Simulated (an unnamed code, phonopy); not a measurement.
Entries from a set of simulations; values are calculated unless marked as measured.

Be2C (Fm-3m): phonons against volume. Symmetry: Fm-3m, No. 225, cubic system. Conventional cell: a = 4.268 Å, b = 4.268 Å, c = 4.268 Å, α = 90.00°, β = 90.00°, γ = 90.00°. Be has 4 C at 1.85 Å nearest. Nearest to C lie 8 Be at 1.85 Å. Farther neighbours are not listed. The calculation used DFT LDA, scalar-relativistic, plane waves, PAW in the unnamed code and phonopy 4.10.0, with cutoff 420 eV, 12×12×12 k-mesh, fixed occupations, 4×4×4 q-mesh in one of its runs. The volume expansion coefficient at 300 K is 19.94 1e-6/K. The isothermal bulk modulus at 300 K is 205.6 GPa and the C_P at 300 K is 12.71 J/mol-atom/K. The Grüneisen parameter at 300 K is 1.291. The mean mode Grüneisen parameter at 300 K is 1.26. It took 15 runs, 5.9 min in all on 4 threads of Arm Neoverse V1, shared host (the runs of this entry). Near room temperature Be2C expands by 19.9 × 10⁻⁶/K in volume by LDA, with C_P = 12.7 J/(mol K) per mole of atoms and B_T = 206 GPa. The table stops at 900 K because beyond it the fitted volume comes within 1 % of the largest computed cell, where the fit loses its support. The database entry behind the starting cell differs from later determinations by our own check (0.1 to 0.3 % short, probably kX units). The program's warnings: phonon interpolation lacks quadrupole term.

```
Be C
1.0
     0.00000    2.13414    2.13414
     2.13414    0.00000    2.13414
     2.13414    2.13414    0.00000
Be C
2 1
Direct
  0.25000 0.25000 0.25000
  0.75000 0.75000 0.75000
  0.00000 0.00000 0.00000
```

[Logs are printed without paths, hosts, clocks, repeated set-up lines and the standing remarks that a program may print on its own settings, such as how far it seeks lower states.]

[Hosts, paths, dates, database ids (printed as entryN), source tags and the programs' standing remarks are cut or masked in the printed files.]

[A step with changed settings may run another functional than the one named; its input shows which.]

[Pressures of single members of a volume series are the stress at the run's cutoff; with an incomplete basis they can lie off −dE/dV of the same runs, and they are not shown converged.]
